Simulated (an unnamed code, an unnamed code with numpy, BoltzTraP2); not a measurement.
# AlN: Seebeck coefficient, 300 K against p-type doping, fitted and tested on a withheld row

The database entry behind the starting cell differs from later determinations by our own check (inner coordinate u about 0.002 short), so it need not match the best structure at ambient conditions.

System: AlN, 2 Al and 2 N in the cell, space group P6_3mc. Cell as run: a = 3.113, b = 3.113, c = 4.981 Å, angles 90.0, 90.0, 120.0°, 4 atoms. From the study “Band extrema and thermoelectric coefficients of AlN”.

Method: DFT LDA, scalar-relativistic, plane waves, PAW (unnamed code). Settings shared by all rows: cutoff 420 eV, Gaussian occupations. Semilocal functionals usually give gaps that are too small, and light masses that are too light along with them. The cell is held at the given size, where this functional leaves a pressure of -4.7 GPa; gaps, masses and elastic constants belong to that cell.

Boltzmann transport in rigid bands with a constant relaxation time, without phonon drag. Mean of the diagonal.

The table, with one value held back:

| p-type doping (cm⁻³) | Seebeck coefficient, 300 K (μV/K) |
| --- | --- |
| 1.000e17 | ? |
| 1.000e18 | 569.9 |
| 3.000e18 | 475.5 |
| 1.000e19 | 372.7 |
| 3.000e19 | 280.9 |
| 1.000e20 | 187.0 |
| 3.000e20 | 115.8 |
| 1.000e21 | 72.3 |

What Seebeck coefficient, 300 K should the row at p-type doping = 1.000e17 cm⁻³ hold? Fit a suitable law to the other rows.

**Law.** For a non-degenerate semiconductor the Seebeck coefficient moves by (k/e) ln 10 = 198 μV/K for each decade of carriers, a straight line in log10 n. Only rows with |S| over 200 μV/K (a picked bound, near the onset of degeneracy) and past any maximum of |S| are used. In symbols, S = c0 + c1 log10 n, with Seebeck coefficient, 300 K in μV/K.

**Fit.** Least squares on 4 rows: the means are 18.7385 for log10 n and 424.75 for the value; the sums about the means are Sxx = 1.22753 and Sxy = -240.309. So c1 = Sxy/Sxx = -195.766 and c0 = 424.75 − c1 × 18.7385 = 4093.12.

| p-type doping (cm⁻³) | log10 n | computed | fit | computed − fit |
| --- | --- | --- | --- | --- |
| 1.000e18 | 18 | 569.9 | 569.33 | 0.57 |
| 3.000e18 | 18.477 | 475.5 | 475.95 | -0.45 |
| 1.000e19 | 19 | 372.7 | 373.57 | -0.87 |
| 3.000e19 | 19.477 | 280.9 | 280.19 | 0.71 |

The slope is -196 μV/K a decade, 99 % of the non-degenerate 198.

**Prediction.** At p-type doping = 1.000e17 cm⁻³, log10 n = 17, so the law predicts 765.10 μV/K. The computed value is 768.2 μV/K, 3.10 above the prediction (0.4 % of it). The row lies beyond the fitted rows, so this is an extrapolation. The miss is 4.6 times the rms residual of the fit, 0.67.

Wall times in the study that this comes from, which may hold more runs than are used here (unnamed code, LDA, AlN, 4 atoms, cutoff 420 eV), all on 4 threads of Intel Xeon Platinum 8488C (Sapphire Rapids), shared host:

| run | k-mesh | dense mesh | runs | wall time |
| --- | --- | --- | --- | --- |
| SCF | 6×6×4 | – | 1 | 1.5 s |
| relaxation of atoms | 9×9×6 | – | 1 | 2.6 s |
| SCF, dense-mesh levels and bands, from a saved state | 9×9×6 | 24×24×12 | 1 | 4.7 s |
| SCF and states at listed k-points, from a saved state | 9×9×6 | – | 2 | 2 to 2.2 s each |

[Hosts, paths, dates, database ids (printed as entryN), source tags and the programs' standing remarks are cut or masked in the printed files.]
